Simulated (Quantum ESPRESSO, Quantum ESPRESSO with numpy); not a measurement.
## GaN: gap against imposed strain, fitted and tested on a withheld row

System: GaN, 1 Ga and 1 N in the cell. From the study “GaN under biaxial strain, [001] free”.

Method: DFT PBE, scalar-relativistic, plane waves, PseudoDojo norm-conserving pseudopotentials, table sr-pbe-0.4.1-standard (Quantum ESPRESSO 7.5). Settings shared by all rows: cutoff 84 Ry, 8×8×8 k-mesh. Under compression the gap changes by +30 meV for each per cent of compression (line through 5 points, worst residual 0 meV). Under tension the gap changes by -119 meV for each per cent of tension (line through 5 points, worst residual 1 meV). The strain splits the valence top: the next level lies 97 meV below it at -1 % and 89 meV below it at +1 %. Without spin–orbit coupling, spacings that are not well above its splitting, and the hole masses, are not those of the real crystal. Semilocal functionals usually give gaps that are too small, and light masses that are too light along with them. Spin–orbit coupling is left out, which can shift and split bands of the heavier elements.

In-plane strain imposed, axis [001] free.

The table, with one value held back:

| imposed strain | gap (eV) |
| --- | --- |
| -0.02 | 1.6352 |
| -0.015 | 1.6205 |
| -0.01 | 1.6053 |
| -0.005 | 1.5901 |
| 0 | 1.5748 |
| 0.005 | ? |
| 0.01 | 1.4527 |
| 0.015 | 1.3935 |
| 0.02 | 1.3360 |

What gap should the row at imposed strain = 0.005 hold? Fit a suitable law to the other rows.

**Law.** Strain of this kind splits degenerate edges, and another branch bounds the gap on each side of zero, so two straight lines meet in a kink at x = 0, where x is the imposed strain. In symbols, E_g = c0 + c1 min(x, 0) + c2 max(x, 0), with gap in eV.

**Fit.** Least squares on 8 rows gives c0 = 1.5743, c1 = -3.06687 and c2 = -11.9915.

| imposed strain | computed | fit | computed − fit |
| --- | --- | --- | --- |
| -0.02 | 1.6352 | 1.63564 | -0.00044 |
| -0.015 | 1.6205 | 1.62030 | 0.00020 |
| -0.01 | 1.6053 | 1.60497 | 0.00033 |
| -0.005 | 1.5901 | 1.58963 | 0.00047 |
| 0 | 1.5748 | 1.57430 | 0.00050 |
| 0.01 | 1.4527 | 1.45439 | -0.00168 |
| 0.015 | 1.3935 | 1.39443 | -0.00093 |
| 0.02 | 1.3360 | 1.33447 | 0.00153 |

The gap moves by 30.7 meV for each per cent of compression and by -120 meV for each per cent of tension.

**Prediction.** At imposed strain = 0.005 the law predicts 1.51434 eV. The computed value is 1.5132 eV, 0.00114 below the prediction (0.1 % of it). The row lies between fitted rows, so this is an interpolation. The miss is about equal to the rms residual of the fit, 0.00093.

Wall times in the study that this comes from, which may hold more runs than are used here (Quantum ESPRESSO's pw.x, PBE, GaN, 2 atoms, cutoff 84 Ry), all on 4 MPI ranks of Arm Neoverse V2, shared host:

| run | k-mesh | dense mesh | runs | wall time |
| --- | --- | --- | --- | --- |
| SCF | 8×8×8 | – | 20 | 3.4 to 7.4 s each |
| cell relaxation | 8×8×8 | – | 1 | 15 s |
| states at fixed density | 16×16×16 | 16×16×16 | 1 | 9.4 s |
| bands at fixed density | – | – | 18 | 3.9 to 10 s each |
| states at fixed density | 12×12×12 | 12×12×12 | 8 | 10 to 11 s each |

Each time is that of one step. Some steps read the files of earlier runs, which need not all be listed here.

[Hosts, paths, dates, database ids (printed as entryN), source tags and the programs' standing remarks are cut or masked in the printed files.]
